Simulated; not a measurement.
**LaOF (P4/nmm): H_i (bond centre, by O), q = +1**

How does the lattice of LaOF (P4/nmm) respond to H_i (bond centre, by O) at charge +1, and which states lie at the filling edge? The model is a cell of 48 host atoms with 1 H put in.

Calculated with an electronic-structure code; plane-wave PAW DFT, LDA; relaxation and single points of a defect supercell at fixed charge in a uniform background.

### 1. The structure

The cell holds 49 atoms: 16 La, 16 O, 16 F and 1 H. Its edges and angles: a = 8.002 Å, b = 8.002 Å, c = 11.424 Å, α = 90.0°, β = 90.0°, γ = 90.0°. It derives from LaOF (space group P4/nmm). Nearest the centre at fractional (0.375, 0.500, 0.804): H49 at 0.00 Å, O45 at 1.17 Å, La19 at 1.18 Å, O22 at 2.32 Å, O10 at 2.32 Å, F42 at 2.45 Å, La44 at 2.91 Å, La32 at 2.91 Å. The cell carries charge +1.

As a file:

```xyz
49
Lattice="8.0024 0.0000 0.0000 0.0000 8.0024 0.0000 0.0000 0.0000 11.4244" Properties=species:S:1:pos:R:3 pbc="T T T"
La    2.0006    0.0000    4.1014
La    0.0000    2.0006    1.6108
O     0.0000    0.0000    2.8561
O     2.0006    2.0006    2.8561
F     2.0006    2.0006    0.0000
F     0.0000    0.0000    0.0000
La    2.0006    0.0000    9.8135
La    0.0000    2.0006    7.3230
O     0.0000    0.0000    8.5683
O     2.0006    2.0006    8.5683
F     2.0006    2.0006    5.7122
F     0.0000    0.0000    5.7122
La    2.0006    4.0012    4.1014
La    0.0000    6.0018    1.6108
O     0.0000    4.0012    2.8561
O     2.0006    6.0018    2.8561
F     2.0006    6.0018    0.0000
F     0.0000    4.0012    0.0000
La    2.0006    4.0012    9.8135
La    0.0000    6.0018    7.3230
O     0.0000    4.0012    8.5683
O     2.0006    6.0018    8.5683
F     2.0006    6.0018    5.7122
F     0.0000    4.0012    5.7122
La    6.0018    0.0000    4.1014
La    4.0012    2.0006    1.6108
O     4.0012    0.0000    2.8561
O     6.0018    2.0006    2.8561
F     6.0018    2.0006    0.0000
F     4.0012    0.0000    0.0000
La    6.0018    0.0000    9.8135
La    4.0012    2.0006    7.3230
O     4.0012    0.0000    8.5683
O     6.0018    2.0006    8.5683
F     6.0018    2.0006    5.7122
F     4.0012    0.0000    5.7122
La    6.0018    4.0012    4.1014
La    4.0012    6.0018    1.6108
O     4.0012    4.0012    2.8561
O     6.0018    6.0018    2.8561
F     6.0018    6.0018    0.0000
F     4.0012    4.0012    0.0000
La    6.0018    4.0012    9.8135
La    4.0012    6.0018    7.3230
O     4.0012    4.0012    8.5683
O     6.0018    6.0018    8.5683
F     6.0018    6.0018    5.7122
F     4.0012    4.0012    5.7122
H     3.0009    4.0012    9.1843
```

Screening for the image-charge correction: ε∞ = (3.78, 3.78, 3.33), ε0 = (17.99, 17.99, 12.96), computed on the host (DFPT, PBEsol, on the r2SCAN cell), and a cell off the functional's own equilibrium shifts the ionic part.

The cell's shortest repeat is 8.0 Å.

### 2. Relaxing the atoms, LDA

Random displacements of about 0.08 Å break the site symmetry at the start, so that the relaxation can reach a distorted minimum if there is one. Forces are taken at the zone centre alone. The cell holds 1 electron fewer than the neutral one, with a uniform background that keeps it neutral on the whole.

Contents of qp1.relax_smeared/input.yaml:

```yaml
crystal:
  lattice:
    - [4.00119479, 0.0, 0.0]
    - [0.0, 4.00119479, 0.0]
    - [0.0, 0.0, 5.71217699]
  atoms:
    - { symbol: La, position: [0.5, 0.0, 0.71800177] }
    - { symbol: La, position: [0.0, 0.5, 0.28199823] }
    - { symbol: O, position: [0.0, 0.0, 0.5] }
    - { symbol: O, position: [0.5, 0.5, 0.5] }
    - { symbol: F, position: [0.5, 0.5, 0.0] }
    - { symbol: F, position: [0.0, 0.0, 0.0] }
  supercell: [2, 2, 2]
  defects: [{ interstitial: { symbol: H, position: [0.375, 0.5, 0.803926] } }]
total_charge: 1
basis:
  ecutwfc: 420
  xc_grid: 2
hamiltonian:
  xc: lda
kpoints:
  mp_grid: { grid: [1, 1, 1] }
scf:
  occupations: { method: fermi_dirac, width: 0.01 }
  max_iter: 80
output:
  forces: true
  charged_corrections:
    epsilon: [3.78, 3.78, 3.33]
    static_epsilon: [17.99, 17.99, 12.96]
relax:
  f_tol: 0.01
  max_steps: 80
  random_displacement: { amplitude: 0.08, seed: 7 }
checkpoint:
  write: "../qp1.relax_smeared.run"
  compress: false
  write_wavefunctions: true
  write_every: 100000
```

On the command line:

```bash
dft run input.yaml --threads 4 --pin off --max-ram 7536MiB --backend cpu --events-out ev --progress --plain --runs-dir out
```

Numbers of over 12 decimals in the logs are rounded to 6 here.

The program printed:

```text
[... repeated set-up lines and file paths are left out, and long positions are rounded to six places ...]
Engine: dft, x86_64-unknown-linux-gnu
Pseudopotentials: kind: paw
Pseudopotential: La, paw, valence charge 11, recommended cutoff 420 eV (normal), La.paw
Pseudopotential: O, paw, valence charge 6, recommended cutoff 420 eV (normal), O.paw
Pseudopotential: F, paw, valence charge 7, recommended cutoff 420 eV (normal), F.paw
Pseudopotential: H, paw, valence charge 1, recommended cutoff 420 eV (normal), H.paw
Functional definition: SPW92
  exchange = slater_x
  correlation = pw_c
Crystal: 49 atoms, lattice volume = 731.596 Å³
Basis set: ecut = 420 eV, 14327 PW (Γ), exchange–correlation on 108×108×160 points (8 copies of the dense FFT grid, shifted against one another)
Bands: 241, of which v1, the nominal top of the filled ones, is band 192 counted from 1 (191 counted from 0)
Symmetry: 1 space group operations
k-points: 1
Non-local potential: La, projectors of the file, l = 0: 3, l = 1: 2, l = 2: 2, l = 3: 3
Non-local potential: O, projectors of the file, l = 0: 2, l = 1: 2, l = 2: 1
Non-local potential: F, projectors of the file, l = 0: 2, l = 1: 2, l = 2: 1
Non-local potential: H, projectors of the file, l = 0: 2, l = 1: 1
PAW form: soft (Blöchl's): semilocal exchange-correlation on the pseudo side does not see the compensation charge
PAW frozen core: La, regenerated for the run's functional, and the local potential with it (the file was generated under x = pbe(κ = 0.804, μ = 0.219515), c = pbe(β = 0.066725))
PAW frozen core: O, regenerated for the run's functional, and the local potential with it (the file was generated under x = pbe(κ = 0.804, μ = 0.219515), c = pbe(β = 0.066725))
PAW frozen core: F, regenerated for the run's functional, and the local potential with it (the file was generated under x = pbe(κ = 0.804, μ = 0.219515), c = pbe(β = 0.066725))
PAW one-centre angular grid: La, 590 points (default); XC on 64 Gauss nodes
PAW one-centre angular grid: O, 110 points (default); XC on 64 Gauss nodes
PAW one-centre angular grid: F, 110 points (default); XC on 64 Gauss nodes
PAW one-centre angular grid: H, 110 points (default); XC on 64 Gauss nodes
Initial density: superposition of atomic densities (neutral atoms scaled as one to the charged cell's electrons: chi_scale 0, normalization atom), corrected by the library's trained network
Initial wavefunctions: pseudopotential atomic-orbital guess
Functional: x = slater, c = lda
SCF iter   1: F=—  HF=-118922.071620 eV  |F-HF|=—  |Δ(HF+E_count)|=         —  Δρ=1.35e-1  dr2=2.36e2  ethr=1.77e-3  ⟨swp⟩=7.0  Hψ=1025  notcnv=0  defer=33
preconditioner: auto → LDOS  [insulator: Δε(μ)=0.051 eV  Ē_g=12.644 eV  σ=0.010 eV  W_gap=0.86  n_scr=180 (ndim 8)  ℏωp=25.8 eV  f_vac=0.067  D(μ)=28.12/eV (n_scr^D=228)  ε∞_Penn≈5.1  β→1.0]
SCF iter   2: F=—  HF=-118918.762634 eV  |F-HF|=—  |Δ(HF+E_count)|=    3.31e0  Δρ=8.85e-2  dr2=7.63e1  ethr=1.77e-3  ⟨swp⟩=4.0  Hψ=649  notcnv=0  defer=42
SCF iter   3: F=—  HF=-118917.408541 eV  |F-HF|=—  |Δ(HF+E_count)|=    1.35e0  Δρ=3.45e-2  dr2=1.21e1  ethr=1.77e-3  ⟨swp⟩=9.0  Hψ=854  notcnv=0  defer=40
SCF iter   4: F=—  HF=-118915.318960 eV  |F-HF|=—  |Δ(HF+E_count)|=    2.09e0  Δρ=1.90e-2  dr2=4.89e0  ethr=1.77e-3  ⟨swp⟩=4.0  Hψ=484  notcnv=0  defer=44
SCF iter   5: F=—  HF=-118914.651823 eV  |F-HF|=—  |Δ(HF+E_count)|=   6.67e-1  Δρ=1.38e-2  dr2=2.83e0  ethr=1.27e-3  ⟨swp⟩=5.0  Hψ=357  notcnv=0  defer=44
SCF iter   6: F=—  HF=-118914.000357 eV  |F-HF|=—  |Δ(HF+E_count)|=   6.51e-1  Δρ=7.97e-3  dr2=9.48e-1  ethr=7.37e-4  ⟨swp⟩=4.0  Hψ=481  notcnv=0  defer=45
SCF iter   7: F=—  HF=-118913.758718 eV  |F-HF|=—  |Δ(HF+E_count)|=   2.42e-1  Δρ=3.82e-3  dr2=2.22e-1  ethr=2.47e-4  ⟨swp⟩=8.0  Hψ=688  notcnv=0  defer=45
SCF iter   8: F=—  HF=-118913.704068 eV  |F-HF|=—  |Δ(HF+E_count)|=   5.46e-2  Δρ=2.13e-3  dr2=6.47e-2  ethr=5.78e-5  ⟨swp⟩=7.0  Hψ=404  notcnv=0  defer=45
SCF iter   9: F=—  HF=-118913.690159 eV  |F-HF|=—  |Δ(HF+E_count)|=   1.39e-2  Δρ=1.70e-3  dr2=3.41e-2  ethr=1.69e-5  ⟨swp⟩=7.0  Hψ=492  notcnv=0  defer=44
SCF iter  10: F=—  HF=-118913.681595 eV  |F-HF|=—  |Δ(HF+E_count)|=   8.56e-3  Δρ=7.31e-4  dr2=3.19e-3  ethr=8.87e-6  ⟨swp⟩=7.0  Hψ=411  notcnv=0  defer=44
SCF iter  11: F=—  HF=-118913.680944 eV  |F-HF|=—  |Δ(HF+E_count)|=   6.50e-4  Δρ=1.96e-4  dr2=3.65e-4  ethr=8.32e-7  ⟨swp⟩=4.0  Hψ=401  notcnv=0  defer=44
SCF iter  12: F=—  HF=-118913.681862 eV  |F-HF|=—  |Δ(HF+E_count)|=   9.18e-4  Δρ=8.26e-5  dr2=5.19e-5  ethr=9.51e-8  ⟨swp⟩=3.0  Hψ=477  notcnv=0  defer=44
SCF iter  13: F=—  HF=-118913.681855 eV  |F-HF|=—  |Δ(HF+E_count)|=   7.31e-6  Δρ=3.45e-5  dr2=1.33e-5  ethr=1.35e-8  ⟨swp⟩=2.0  Hψ=394  notcnv=0  defer=44
SCF iter  14: F=-118913.681852 eV  HF=-118913.681852 eV  |F-HF|=2.47e-7  |Δ(HF+E_count)|=   2.36e-6  Δρ=8.85e-6  dr2=8.88e-7  ethr=6.51e-10  ⟨swp⟩=3.0  Hψ=958  notcnv=0
SCF 1 converged in 14 iterations: F = -118913.681852 eV  dr2 = 8.88e-7
  greatest PAW one-centre occupation: 0.974 electrons in one spin orbital (limit 2), on the La atom at site 43 (counted from 0), in its partial waves of l = 0
relax step   1: F+E_penalty+E_count = -118913.68185216 eV  Δ(F+E_penalty+E_count) = +0.000e0 eV  max|allowed force component| = 4.677e1 eV/Å  Δτ_max = 0.0000 Å  (14 SCF iters, dr2 threshold 2.50e-6 eV, accepted)
[... the SCF cycles and remarks between the steps are left out from here to the last step ...]
relax step   2: F+E_penalty+E_count = -118924.58005237 eV  Δ(F+E_penalty+E_count) = -1.090e1 eV  max|allowed force component| = 1.398e1 eV/Å  Δτ_max = 0.1947 Å  (7 SCF iters, dr2 threshold 1.00e-4 eV, accepted)
relax step   3: F+E_penalty+E_count = -118927.58754255 eV  Δ(F+E_penalty+E_count) = -3.007e0 eV  max|allowed force component| = 7.934e0 eV/Å  Δτ_max = 0.1995 Å  (7 SCF iters, dr2 threshold 1.00e-4 eV, accepted)
relax step   4: F+E_penalty+E_count = -118928.88592763 eV  Δ(F+E_penalty+E_count) = -1.298e0 eV  max|allowed force component| = 2.362e0 eV/Å  Δτ_max = 0.2000 Å  (6 SCF iters, dr2 threshold 1.00e-4 eV, accepted)
relax step   5: F+E_penalty+E_count = -118929.30476751 eV  Δ(F+E_penalty+E_count) = -4.188e-1 eV  max|allowed force component| = 1.229e0 eV/Å  Δτ_max = 0.1993 Å  (6 SCF iters, dr2 threshold 1.00e-4 eV, accepted)
relax step   6: F+E_penalty+E_count = -118929.46577746 eV  Δ(F+E_penalty+E_count) = -1.610e-1 eV  max|allowed force component| = 6.904e-1 eV/Å  Δτ_max = 0.1456 Å  (5 SCF iters, dr2 threshold 1.00e-4 eV, accepted)
relax step   7: F+E_penalty+E_count = -118929.58948019 eV  Δ(F+E_penalty+E_count) = -1.237e-1 eV  max|allowed force component| = 5.899e-1 eV/Å  Δτ_max = 0.2000 Å  (5 SCF iters, dr2 threshold 1.00e-4 eV, accepted)
relax step   8: F+E_penalty+E_count = -118929.69287540 eV  Δ(F+E_penalty+E_count) = -1.034e-1 eV  max|allowed force component| = 9.749e-1 eV/Å  Δτ_max = 0.1960 Å  (6 SCF iters, dr2 threshold 1.00e-4 eV, accepted)
relax step   9: F+E_penalty+E_count = -118929.78995714 eV  Δ(F+E_penalty+E_count) = -9.708e-2 eV  max|allowed force component| = 4.195e-1 eV/Å  Δτ_max = 0.2000 Å  (6 SCF iters, dr2 threshold 1.00e-4 eV, accepted)
relax step  10: F+E_penalty+E_count = -118929.82844026 eV  Δ(F+E_penalty+E_count) = -3.848e-2 eV  max|allowed force component| = 5.105e-1 eV/Å  Δτ_max = 0.1249 Å  (5 SCF iters, dr2 threshold 3.26e-5 eV, accepted)
relax step  11: F+E_penalty+E_count = -118929.86304427 eV  Δ(F+E_penalty+E_count) = -3.460e-2 eV  max|allowed force component| = 8.777e-1 eV/Å  Δτ_max = 0.1953 Å  (6 SCF iters, dr2 threshold 4.83e-5 eV, accepted)
relax step  12: F+E_penalty+E_count = -118929.89386044 eV  Δ(F+E_penalty+E_count) = -3.082e-2 eV  max|allowed force component| = 1.732e-1 eV/Å  Δτ_max = 0.0884 Å  (5 SCF iters, dr2 threshold 1.00e-4 eV, accepted)
relax step  13: F+E_penalty+E_count = -118929.89473457 eV  Δ(F+E_penalty+E_count) = -8.741e-4 eV  max|allowed force component| = 5.303e-2 eV/Å  Δτ_max = 0.0211 Å  (6 SCF iters, dr2 threshold 1.87e-6 eV, accepted)
relax step  14: F+E_penalty+E_count = -118929.89635208 eV  Δ(F+E_penalty+E_count) = -1.618e-3 eV  max|allowed force component| = 8.429e-3 eV/Å  Δτ_max = 0.0104 Å  (6 SCF iters, dr2 threshold 1.76e-7 eV, accepted)
iter 1 solved again at ethr=2.85e-11 eV; its pass at ethr=3.10e-3 eV (dr2=1.10e-7 eV) is discarded
SCF iter   1: F=—  HF=-118929.896352 eV  |F-HF|=—  |Δ(HF+E_count)|=         —  Δρ=4.20e-6  dr2=1.09e-7  ethr=2.85e-11  ⟨swp⟩=1.0  Hψ=672  notcnv=0  defer=41
SCF iter   2: F=-118929.896352 eV  HF=-118929.896352 eV  |F-HF|=8.27e-9  |Δ(HF+E_count)|=   1.94e-8  Δρ=1.49e-6  dr2=1.96e-8  ethr=2.60e-11  ⟨swp⟩=3.0  Hψ=801  notcnv=0
SCF 15 converged in 2 iterations: F = -118929.896352 eV  dr2 = 1.96e-8
relax step  15: F+E_penalty+E_count = -118929.89635213 eV  Δ(F+E_penalty+E_count) = -5.684e-8 eV  max|allowed force component| = 8.447e-3 eV/Å  Δτ_max = 0.0000 Å  (2 SCF iters, accepted)
NSCF: frozen V_eff on 1 k-points
the band table was solved once a step of the walk had ended and its energy, with any forces and stress, was formed, with the checks that follow a solve (1250 applications of the Hamiltonian). They found nothing against the state; [...]
SCF converged after 2 iterations
Free energy (F): -118929.896352 eV
Harris-Foulkes:  -118929.896352 eV  (|F-HF|=8.27e-9)
Internal energy: -118929.896352 eV  (E = F + TS)
E sigma→0 (E₀):  -118929.896352 eV
Fermi energy:    10.641127 eV
--- Per-component energies (eV) ---
  E_band       = -591.690102
  E_kinetic    = 9203.138562
  E_local      = -19153.461733  (includes V_loc(G=0)·N_el)
  E_nonlocal   = 3617.573896
  E_hartree    = 7001.148819
  E_xc         = -4653.271091
  E_vxc        = -5506.927770  (∫ρ·V_xc dr)
  E_paw        = -89272.410375  (= ΣΔE_a)
  E_vpaw       = -2754.379638  (= ΣTr[D̂ρ^β])
  E_aug_tail   = 0.070668  (compensation charges beyond the density's cutoff)
  E_ewald      = -25681.211331
  E_core_change = 8.526233  (= ΣΔE_core)
  E_smearing   = -0.000000  (= −TS)
  E_closure    = 0.000000  (closes the sum)
  E_deformation_potential = 19.359602  (in the stress; not in F)
  Σ components = -118929.896352   (vs F -118929.896352, Δ=0.00e0)
--- Forces (eV/Å), atoms counted from 1 ---
  atom   1  La     0.00136861     0.00151929    -0.00298030
  atom   2  La    -0.00039997    -0.00109079    -0.00844659
  [... 7 atoms left out ...]
  atom  10  O      0.00204319     0.00019520    -0.00256465
  [... 8 atoms left out ...]
  atom  19  La    -0.00252673    -0.00063169     0.00421971
  [... 1 atom left out ...]
  atom  21  O      0.00033851    -0.00014453    -0.00250544
  atom  22  O      0.00239836     0.00083343    -0.00223992
  [... 9 atoms left out ...]
  atom  32  La     0.00109954    -0.00773146     0.00165391
  [... 9 atoms left out ...]
  atom  42  F     -0.00059011     0.00202415     0.00297382
  atom  43  La     0.00277897    -0.00041773     0.00369376
  atom  44  La     0.00010240     0.00773014     0.00471456
  atom  45  O     -0.00060753    -0.00289803    -0.00042723
  [... 3 atoms left out ...]
  atom  49  H     -0.00013184     0.00019631     0.00052774
  max |Σ_I F_I| component: 3.75e-5 eV/Å
--- Charged-cell corrections in eV (Makov–Payne, q = +1.000 e, ε = [17.990, 17.990, 12.960]) ---
  F (periodic)     = -118929.896352  (uncorrected; the corrections below are reported, never added to it)
  E_corr1          = +0.126017  (monopole, q²α_M/2ε̄L, of the cell on which ε is isotropic)
  F Makov-Payne    = -118929.770335  (F + E_corr1; no measured alignment; for a localised charge, not one spread in a band: unchecked)
  no potential alignment in this run, which stands beside a crystal: run the host's input off dft write-host-input, and read the two finished runs by dft place-levels (neither reads a slab, a wire or a sheet, whose cell leaves a vacuum)
--- Band table (eV) ---
  k-point 0: bands = ["-21.2025", "-21.0848", "-21.0524", "-20.9764", [... 233 left out ...] "14.0403", "14.0463", "14.0507", "14.0683"]
--- Relaxed structure (15 steps of the walk, 15 accepted, 0 SCFs on fresh bases) ---
  F+E_penalty+E_count = -118929.89635213 eV   max|allowed force component| = 8.447e-3 eV/Å
  atoms:
    - { symbol: La, position: [0.247634, -0.002241, 0.357213] }
    - { symbol: La, position: [-0.001735, 0.244507, 0.142073] }
    [... 7 atoms left out ...]
    - { symbol: O, position: [0.250396, 0.248858, 0.749849] }
    [... 8 atoms left out ...]
    - { symbol: La, position: [0.233383, 0.489838, 0.865167] }
    [... 1 atom left out ...]
    - { symbol: O, position: [-0.001755, 0.494695, 0.751873] }
    - { symbol: O, position: [0.255322, 0.740994, 0.749989] }
    [... 9 atoms left out ...]
    - { symbol: La, position: [0.498237, 0.245018, 0.638489] }
    [... 9 atoms left out ...]
    - { symbol: F, position: [0.498268, 0.498657, -0.004972] }
    - { symbol: La, position: [0.763107, 0.489831, 0.865173] }
    - { symbol: La, position: [0.498250, 0.761601, 0.627875] }
    - { symbol: O, position: [0.498249, 0.503806, 0.756778] }
    [... 3 atoms left out ...]
    - { symbol: H, position: [0.498266, 0.606540, 0.803744] }
```

Elapsed: 58 s, on 4 threads of Intel Xeon Platinum 8259CL at 2.50GHz (Skylake/Cascade Lake), shared host; peak memory 1 GiB; 3.4 min of CPU time.

Relaxation path:

| step | energy less that of the first step (eV) | largest force component (eV/Å) |
| --- | --- | --- |
| 1 | 0.0000 | 46.7713 |
| 2 | -10.8982 | 13.9752 |
| 3 | -13.9057 | 7.9341 |
| 4 | -15.2041 | 2.3623 |
| 5 | -15.6229 | 1.2292 |
| 6 | -15.7839 | 0.6904 |
| 7 | -15.9076 | 0.5899 |
| 8 | -16.0110 | 0.9749 |
| 9 | -16.1081 | 0.4195 |
| 10 | -16.1466 | 0.5105 |
| 11 | -16.1812 | 0.8778 |
| 12 | -16.2120 | 0.1732 |
| 13 | -16.2129 | 0.0530 |
| 14 | -16.2145 | 0.0084 |
| 15 | -16.2145 | 0.0084 |

The atoms that moved most (Å, from the sites as typed, ahead of the random displacement, the mean shift of all atoms taken out):

| atom | dx | dy | dz | length |
| --- | --- | --- | --- | --- |
| H49 | 0.980 | 0.863 | 0.003 | 1.306 |
| La44 | -0.020 | 0.104 | -0.145 | 0.180 |
| La19 | -0.139 | -0.071 | 0.075 | 0.173 |
| La43 | 0.098 | -0.071 | 0.075 | 0.143 |
| O46 | -0.077 | -0.061 | 0.005 | 0.099 |
| O45 | -0.020 | 0.041 | 0.082 | 0.094 |
| O22 | 0.036 | -0.061 | 0.004 | 0.071 |
| O33 | -0.021 | -0.004 | -0.058 | 0.062 |

The largest force component ends at 0.0084 eV/Å, within the tolerance of 0.01 eV/Å. The energy fell by 16.21 eV, counted from the randomly displaced start.

Neighbours of H49 at the end:

```csv
atom,distance (Å)
O45,0.982
O46,2.305
O22,2.305
F42,2.350
La44,2.361
La43,2.420
La19,2.420
F41,3.203
F17,3.203
O33,3.206
```

(Part 1 of 2 ends here.)

[Logs are printed without paths, hosts, clocks, repeated set-up lines and the standing remarks that a program may print on its own settings, such as how far it seeks lower states.]

[Hosts, paths, dates, database ids (printed as entryN), source tags and the programs' standing remarks are cut or masked in the printed files.]

[A defect's name tells the site on which it was built; relaxed atoms can leave that site.]

[For some hosts the program warned that the k-mesh of the response run may be too coarse for force constants and the static dielectric constant; such warnings are not shown here.]
